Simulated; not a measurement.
**HfIN (layers cut from the bulk crystal): the gap up the ladder of methods**

What gap does each level of theory give for HfIN (layers cut from the bulk crystal), and in what time?

Calculated with an electronic-structure code; density functionals, hybrids and G0W0, plane waves, PAW.

## Step 1: The starting structure

The cell holds 6 atoms: 2 I, 2 Hf and 2 N. Its edges and angles: a = 3.641 Å, b = 3.641 Å, c = 36.900 Å, α = 90.0°, β = 90.0°, γ = 120.0°. It derives from HfIN. Vacuum lies along c.

The structure was relaxed with PBEsol-D3(BJ). In the band run's own cell and settings the largest force is 0.11 eV/Å. The runs that relaxed it are not among those shown. Spin-orbit coupling is left out unless a step names it. The Coulomb interaction is cut off across the vacuum.

The logs state that the PAW files were generated under PBE.

## Step 2: PBEsol on the 6×6×1 mesh

Levels along a band path and on the mesh show where this functional puts the band edges.

This step: DFT, PBEsol, plane waves, PAW; PAW set soft_1.

input.yaml

```yaml
crystal:
  lattice:
    - [3.6411327964, 0.0, 0.0]
    - [-1.8205663982, 3.1533135003, 0.0]
    - [0.0, 0.0, 36.9]
  atoms:
    - { symbol: I, position: [0.6069530733, 0.3930469267, 0.406882821] }
    - { symbol: Hf, position: [0.27361974, 0.72638026, 0.4657295367] }
    - { symbol: "N", position: [0.9402864067, 0.0597135933, 0.4764556396] }
    - { symbol: "N", position: [0.27361974, 0.72638026, 0.5235443604] }
    - { symbol: Hf, position: [0.9402864067, 0.0597135933, 0.5342704633] }
    - { symbol: I, position: [0.6069530733, 0.3930469267, 0.593117179] }
  periodic: [true, true, false]
kpoints:
  mp_grid: { grid: [6, 6, 1] }
  band_path:
    path:
      - [0, 0, 0]
      - [0.5, 0, 0]
      - [0.3333333333333, 0.3333333333333, 0]
      - [0, 0, 0]
    npoints: 10
hamiltonian:
  xc: pbesol
  pseudopotentials: { kind: paw, paw: { folder: soft_1 }, xc_functional: pbe }
scf:
  occupations: { method: fermi_dirac, width: 0.02 }
  n_extra_bands: 6
output:
  eigenvalues: true
  forces: true
  stress: true
  write_density: true
  write_potential: true
  elf: true
  volumetric_format: npy
```

Started as:

```sh
$ dft run input.yaml --threads 2 --pin off --max-ram 92160MiB --backend cuda --events-out ev --progress --plain --runs-dir out --devices 1 --max-vram 13GiB
```

Numbers of over 12 decimals in the logs are rounded to 6 here.

What it wrote:

```text
scf.n_extra_bands = 6 over 48 filled bands (N_el = 96.0): the run solves 54 bands
GPUs: using 1 of 1 available (devices: 1).
Engine: dft, x86_64-unknown-linux-gnu
Pseudopotentials: kind: paw
Pseudopotential: I, paw, valence charge 17, recommended cutoff 420 eV (normal), soft_1/I.paw
Pseudopotential: Hf, paw, valence charge 26, recommended cutoff 420 eV (normal), soft_1/Hf.paw
Pseudopotential: N, paw, valence charge 5, recommended cutoff 420 eV (normal), soft_1/N.paw
Functional definition: PBEsol
  exchange = pbesol_x
  correlation = pbesol_c
device memory: the entry about to start is reckoned to put 4.1 GiB on a device that reports 59.1 GiB free (of which the cap on the GPU budget leaves the run 13.0 GiB)
GPU FFT provider: cuFFT
GPU libraries: cuBLAS 13.8.2, cuFFT 12.4.0, cuSOLVER 12.3.4
Crystal: 6 atoms, lattice volume = 423.672 Å³
Basis set: ecut = 420 eV, 8163 PW (Γ), exchange–correlation on 50×50×500 points (8 copies of the dense FFT grid, shifted against one another)
Bands: 54, of which v1, the nominal top of the filled ones, is band 48 counted from 1 (47 counted from 0)
Symmetry: 12 space group operations
Space group: P-3m1 (ITA 164), of the structure as read, at distance tolerance 7.5e-5 Å
k-points: 7 of 36
Non-local potential: I, projectors of the file, l = 0: 2, l = 1: 2, l = 2: 2, l = 3: 1
Non-local potential: Hf, projectors of the file, l = 0: 3, l = 1: 2, l = 2: 2, l = 3: 3
Non-local potential: N, projectors of the file, l = 0: 2, l = 1: 2, l = 2: 1
PAW form: soft (Blöchl's): semilocal exchange-correlation on the pseudo side does not see the compensation charge
PAW frozen core: I, regenerated for the run's functional, and the local potential with it (the file was generated under x = pbe(κ = 0.804, μ = 0.219515), c = pbe(β = 0.066725))
PAW frozen core: Hf, regenerated for the run's functional, and the local potential with it (the file was generated under x = pbe(κ = 0.804, μ = 0.219515), c = pbe(β = 0.066725))
PAW frozen core: N, regenerated for the run's functional, and the local potential with it (the file was generated under x = pbe(κ = 0.804, μ = 0.219515), c = pbe(β = 0.066725))
PAW one-centre angular grid: I, 590 points (default); XC on 64 Gauss nodes
PAW one-centre angular grid: Hf, 590 points (default); XC on 64 Gauss nodes
PAW one-centre angular grid: N, 110 points (default); XC on 64 Gauss nodes
Initial density: superposition of atomic densities (neutral atoms: chi_scale 0, normalization atom)
Initial wavefunctions: pseudopotential atomic-orbital guess
GPU buffer pool allocated for 156250 grid points (all kernels)
GPU transforms: local potential and band sums: pruned to the plane-wave sphere, on 25×25×250
Functional: x = pbesol(κ = 0.804, μ = 0.123457), c = pbesol(β = 0.046)
SCF iter   1: F=—  HF=-46834.827197 eV  |F-HF|=—  |Δ(HF+E_count)|=         —  Δρ=6.36e-2  dr2=2.88e1  ethr=3.10e-3  ⟨swp⟩=11.6  Hψ=2025  notcnv=0
preconditioner: auto → LDOS  [insulator: Δε(μ)=0.128 eV  Ē_g=11.977 eV  σ=0.020 eV  W_gap=0.92  n_scr=78 (ndim 8)  ℏωp=14.0 eV  f_vac=0.713  D(μ)=0.44/eV (n_scr^D=4)  ε∞_Penn≈2.4  β→1.0]
SCF iter   2: F=—  HF=-46843.924097 eV  |F-HF|=—  |Δ(HF+E_count)|=    9.10e0  Δρ=1.15e-1  dr2=8.51e1  ethr=3.10e-3  ⟨swp⟩=6.9  Hψ=1109  notcnv=0  defer=11  recentre
SCF iter   3: F=—  HF=-46828.419514 eV  |F-HF|=—  |Δ(HF+E_count)|=    1.55e1  Δρ=1.25e-2  dr2=1.12e0  ethr=3.10e-3  ⟨swp⟩=5.3  Hψ=1218  notcnv=0  defer=8
SCF iter   4: F=—  HF=-46828.238329 eV  |F-HF|=—  |Δ(HF+E_count)|=   1.81e-1  Δρ=4.74e-3  dr2=6.55e-1  ethr=1.16e-3  ⟨swp⟩=4.3  Hψ=860  notcnv=0  defer=11
SCF iter   5: F=—  HF=-46828.188985 eV  |F-HF|=—  |Δ(HF+E_count)|=   4.93e-2  Δρ=3.18e-3  dr2=3.77e-1  ethr=6.82e-4  ⟨swp⟩=5.9  Hψ=892  notcnv=0  defer=11
SCF iter   6: F=—  HF=-46828.143111 eV  |F-HF|=—  |Δ(HF+E_count)|=   4.59e-2  Δρ=1.42e-3  dr2=8.51e-2  ethr=3.93e-4  ⟨swp⟩=3.9  Hψ=513  notcnv=0  defer=12
SCF iter   7: F=—  HF=-46828.132869 eV  |F-HF|=—  |Δ(HF+E_count)|=   1.02e-2  Δρ=5.88e-4  dr2=5.63e-3  ethr=8.87e-5  ⟨swp⟩=4.3  Hψ=633  notcnv=0  defer=12
SCF iter   8: F=—  HF=-46828.132765 eV  |F-HF|=—  |Δ(HF+E_count)|=   1.04e-4  Δρ=3.28e-4  dr2=7.34e-4  ethr=5.87e-6  ⟨swp⟩=2.9  Hψ=789  notcnv=0  defer=12
SCF iter   9: F=—  HF=-46828.132497 eV  |F-HF|=—  |Δ(HF+E_count)|=   2.69e-4  Δρ=9.66e-5  dr2=4.86e-5  ethr=7.64e-7  ⟨swp⟩=3.1  Hψ=812  notcnv=0  defer=12
SCF iter  10: F=—  HF=-46828.132771 eV  |F-HF|=—  |Δ(HF+E_count)|=   2.74e-4  Δρ=2.83e-5  dr2=4.97e-6  ethr=5.06e-8  ⟨swp⟩=3.4  Hψ=894  notcnv=0  defer=12
SCF iter  11: F=—  HF=-46828.132770 eV  |F-HF|=—  |Δ(HF+E_count)|=   9.45e-7  Δρ=1.68e-5  dr2=1.35e-6  ethr=5.18e-9  ⟨swp⟩=3.6  Hψ=868  notcnv=0  defer=12
SCF iter  12: F=—  HF=-46828.132770 eV  |F-HF|=—  |Δ(HF+E_count)|=   3.51e-7  Δρ=6.47e-6  dr2=1.17e-7  ethr=1.41e-9  ⟨swp⟩=3.1  Hψ=816  notcnv=0  defer=12
SCF iter  13: F=-46828.132770 eV  HF=-46828.132770 eV  |F-HF|=1.24e-8  |Δ(HF+E_count)|=   7.89e-9  Δρ=2.47e-6  dr2=1.99e-8  ethr=1.04e-10  ⟨swp⟩=29.3  Hψ=4872  notcnv=0
SCF 1 converged in 13 iterations: F = -46828.132770 eV  dr2 = 1.99e-8
[...]
device memory: the entry about to start is reckoned to put 2.9 GiB on a device that reports 55.4 GiB free (of which the cap on the GPU budget leaves the run 13.0 GiB)
NSCF: frozen V_eff on 31 k-points
SCF converged after 13 iterations
Free energy (F): -46828.132770 eV
Harris-Foulkes:  -46828.132770 eV  (|F-HF|=1.24e-8)
Internal energy: -46828.132770 eV  (E = F + TS)
E sigma→0 (E₀):  -46828.132770 eV
Fermi energy:    -4.469896 eV
--- Per-component energies (eV) ---
  E_band       = -2502.365627
  E_kinetic    = 1393.743051
  E_local      = -494812.410241  (includes V_loc(G=0)·N_el)
  E_nonlocal   = 443.402688
  E_hartree    = 246091.517923
  E_xc         = -862.968789
  E_vxc        = -883.240075  (∫ρ·V_xc dr)
  E_paw        = -24809.386257  (= ΣΔE_a)
  E_vpaw       = -826.885426  (= ΣTr[D̂ρ^β])
  E_aug_tail   = -0.003141  (compensation charges beyond the density's cutoff)
  E_ewald      = 225724.589414
  E_core_change = 3.382582  (= ΣΔE_core)
  E_smearing   = -0.000000  (= −TS)
  E_closure    = 0.000000  (closes the sum)
  Σ components = -46828.132770   (vs F -46828.132770, Δ=0.00e0)
--- Forces (eV/Å), atoms counted from 1 ---
  atom   1  I      0.00000000     0.00000000    -0.11063323
  atom   2  Hf    -0.00000000     0.00000000    -0.05135812
  atom   3  N      0.00000000    -0.00000000    -0.00959430
  atom   4  N      0.00000000     0.00000000     0.00959430
  atom   5  Hf    -0.00000000    -0.00000000     0.05135812
  atom   6  I      0.00000000    -0.00000000     0.11063323
  max |Σ_I F_I| component: 6.48e-17 eV/Å
--- 2D stress c σ (N/m, compression-positive) ---
        2.251721       0.000000       0.000000
        0.000000       2.251721       0.000000
        0.000000       0.000000       0.000000
  P = ½ c Tr σ = 2.2517 N/m
--- Band table (eV; the first three rows and the last of 7) ---
  k-point 0: bands = [... 44 lower, -5.0645, -5.0645, -4.9121, -4.9121, -2.8013, -2.7281, -2.7281, -1.5991, ... 2 higher]
  k-point 1: bands = [... 44 lower, -6.5986, -5.6847, -5.6311, -5.3575, -2.5663, -2.4348, -1.9230, -1.2076, ... 2 higher]
  k-point 2: bands = [... 44 lower, -7.3323, -6.3528, -6.3359, -6.0691, -2.2285, -2.1818, -1.7971, -1.1927, ... 2 higher]
  k-point 6: bands = [... 44 lower, -8.0793, -7.2516, -7.2516, -6.2044, -4.0277, -2.7021, -1.4469, -1.4469, ... 2 higher]
```

Wall time 14 s (1 × NVIDIA H100 80GB HBM3 (shared by 6 runs) with 2 threads of AMD EPYC 7R13 (Zen 3), shared host); peak memory 1.1 GiB.

Numbers from this step:

```yaml
filled_bands: 48
gap: 0.8845 eV
valence_top_at: Γ
conduction_bottom_at: K
least_direct_gap: 2.111 eV
cell_height: 36.9 Å
thickness_between_outer_atoms: 6.872 Å
ionisation_potential_top_face: 4.912 eV
electron_affinity_top_face: 4.028 eV
```

Over mesh and path the gap is 0.884 eV, from k = Γ to k = (0.333, 0.333, 0.000). The least direct gap found is 2.111 eV, at k = Γ.

## Step 3: PBEsol+SOC on the 6×6×1 mesh

This run has two-component orbitals with spin-orbit coupling.

This step: DFT, PBEsol with spin-orbit coupling, plane waves, PAW; PAW set soft_1.

input.yaml, the sections that differ from step 2:

```yaml
kpoints:
  mp_grid: { grid: [6, 6, 1] }
  band_path:
    path: [[0.0, 0.0, 0.0], [0.5, 0.0, 0.0], [0.3333333333, 0.3333333333, 0.0]]
    npoints: 1
hamiltonian:
  xc: pbesol
  pseudopotentials: { kind: paw_fr, paw: { folder: soft_1 }, xc_functional: pbe }
scf:
  occupations: { method: fermi_dirac, width: 0.02 }
  n_extra_bands: 12
magnetization:
  noncollinear: true
  spin_orbit: true
# crystal, output: as in step 2
```

What it wrote:

```text
[...]
GPUs: using 1 of 1 available (devices: 1).
[...]
non-collinear run that drives no moment, with spin-orbit: no starting moment large enough to seed its density (crystal.atoms[].spin), no starting occupations that ask for one, no magnetisation constraint and no magnetic field, so the semilocal B_xc is pinned to zero
[...]
GPU FFT provider: cuFFT
GPU libraries: cuBLAS 13.8.2, cuFFT 12.4.0, cuSOLVER 12.3.4
Crystal: 6 atoms, lattice volume = 423.672 Å³
Basis set: ecut = 420 eV, 8163 PW (Γ), exchange–correlation on 50×50×500 points (8 copies of the dense FFT grid, shifted against one another)
Bands: 108, of which v1, the nominal top of the filled ones, is band 96 counted from 1 (95 counted from 0)
Symmetry: 12 space group operations + 12 with time reversal
[...]
k-points: 7 of 36
[...]
atom   3  N      0.00000000    -0.00000000    -0.00952026
  atom   4  N      0.00000000     0.00000000     0.00952026
  atom   5  Hf     0.00000000    -0.00000000     0.01765527
  atom   6  I     -0.00000000    -0.00000000     0.11615989
  max |Σ_I F_I| component: 1.39e-17 eV/Å
--- 2D stress c σ (N/m, compression-positive) ---
        2.091964       0.000000       0.000000
        0.000000       2.091964       0.000000
        0.000000       0.000000       0.000000
  P = ½ c Tr σ = 2.0920 N/m
--- Band table (eV; the first three rows and the last of 7) ---
  k-point 0: bands = [... 92 lower, -4.6675, -4.6675, -4.4871, -4.4871, -2.8595, -2.8595, -2.6662, -2.6662, ... 8 higher]
  k-point 1: bands = [... 92 lower, -5.4947, -5.4947, -5.2009, -5.2009, -2.5475, -2.5475, -2.4205, -2.4205, ... 8 higher]
  k-point 2: bands = [... 92 lower, -6.2300, -6.2300, -5.9267, -5.9267, -2.2643, -2.2643, -2.1230, -2.1230, ... 8 higher]
  k-point 6: bands = [... 92 lower, -7.1134, -7.1134, -6.1741, -6.1741, -4.0177, -4.0177, -2.6620, -2.6620, ... 8 higher]
  ° read free of the cell's end (the report's vacuum.weakly_bound_levels)
[key lines of the parts left out:]
SCF converged after 11 iterations
Magnetization: |M| = 0.0000 μB,  M = (+0.0000, +0.0000, +0.0000) μB
Free energy (F): -46870.514971 eV
Fermi energy:    -4.259341 eV
```

The job ended after 16 s (1 × NVIDIA H100 80GB HBM3 (shared by 6 runs) with 2 threads; peak memory 1.4 GiB; 13 s of CPU time).

This step gave:

* gap: 0.4694 eV
* valence top at: Γ
* conduction bottom at: K
* least direct gap: 1.628 eV
* cell height: 36.9 Å
* thickness between outer atoms: 6.872 Å
* ionisation potential (top face): 4.487 eV
* electron affinity (top face): 4.018 eV

Over mesh and listed points the gap is 0.469 eV, from k = Γ to k = (0.333, 0.333, 0.000). The least direct gap found is 1.628 eV, at k = Γ. PBEsol+SOC against PBEsol: 0.469 − 0.884 = −0.415 eV, with the same mesh, set of files (read in its fully relativistic form for the spin-orbit run) and cutoff, and both edges at the same k points. The spin-orbit run sees mesh and listed points alone, so its gap is an upper bound: the coupling can move an edge off these points, and the change over the zone, its sign included where it is small, is not known.

## Step 4: HSE06 on the 6×6×1 mesh

HSE06 mixes in a quarter of exact exchange at short range.

This step: DFT, HSE06, plane waves, PAW; PAW set soft_1.

input.yaml: that of step 3 with these lines changed.

```diff
@@ -19,14 +19,9 @@
 hamiltonian:
-  xc: pbesol
-  pseudopotentials: { kind: paw_fr, paw: { folder: soft_1 }, xc_functional: pbe }
+  xc: hse06
+  pseudopotentials: { kind: paw, paw: { folder: soft_1 } }
 scf:
-  occupations: { method: fermi_dirac, width: 0.02 }
-  n_extra_bands: 12
-magnetization:
-  noncollinear: true
-  spin_orbit: true
+  occupations: { method: fixed }
+  n_extra_bands: 6
 output:
   eigenvalues: true
-  forces: true
-  stress: true
   write_density: true
```

What it wrote:

```text
[...]
GPUs: using 1 of 1 available (devices: 1).
[...]
davidson cushion auto → on  (no smearing: the cushion is to keep the highest requested band from converging to the state above it; pin scf.eigensolver.cushion to override)
[...]
GPU FFT provider: cuFFT
GPU libraries: cuBLAS 13.8.2, cuFFT 12.4.0, cuSOLVER 12.3.4
Crystal: 6 atoms, lattice volume = 423.672 Å³
Basis set: ecut = 420 eV, 8163 PW (Γ)
[...]
k-point 0: bands = [... 44 lower, -5.5869, -5.5869, -5.4446, -5.4446, -2.4841, -2.2124, -2.2124, -1.2258, ... 2 higher]
  k-point 1: bands = [... 44 lower, -7.2225, -6.3191, -6.1675, -5.9117, -2.0910, -1.9360, -1.4952, -0.6760, ... 2 higher]
  k-point 2: bands = [... 44 lower, -8.1071, -7.0528, -6.9419, -6.6842, -1.7412, -1.6643, -1.3446, -0.7650, ... 2 higher]
  k-point 6: bands = [... 44 lower, -8.7862, -8.0577, -8.0577, -6.9790, -3.7042, -2.2344, -0.9323, -0.9323, ... 2 higher]
  the weakly bound empty levels are not read free of the cell's end (exact_exchange)
[key lines of the parts left out:]
Free energy (F): -47256.744890 eV
Fermi energy:    -5.444568 eV
```

Elapsed: 49 s, on 1 × NVIDIA H100 80GB HBM3 (shared by 6 runs) with 2 threads; peak memory 2 GiB; 46 s of CPU time.

This step gave:

* gap: 1.740 eV
* valence top at: Γ
* conduction bottom at: K
* least direct gap: 2.960 eV
* ionisation potential (top face): 5.445 eV
* electron affinity (top face): 3.704 eV
* exact-exchange fraction: 0.25

Over mesh and listed points the gap is 1.740 eV, from k = Γ to k = (0.333, 0.333, 0.000). The least direct gap found is 2.960 eV, at k = Γ. HSE06 against PBEsol: 1.740 − 0.884 = +0.856 eV, with the same mesh, files and cutoff, and both edges at the same k points. The program's warnings for this run: metallic iterate; xc potential rough in thin density.

[end of part 1 of 2]

[Paths, hosts, dates, memory and timing lines, banners, echoed tables and standing remarks are left out of the program output.]

[Logs are printed without paths, hosts, clocks, repeated set-up lines and the standing remarks that a program may print on its own settings, such as how far it seeks lower states.]

[Runs of the session that timed out or met a known fault of the program may be left out.]

[Cells called generated may have been cut or substituted from an entry of the Crystallography Open Database or the Materials Project.]

[Hosts, paths, dates, database ids (printed as entryN), source tags and the programs' standing remarks are cut or masked in the printed files.]
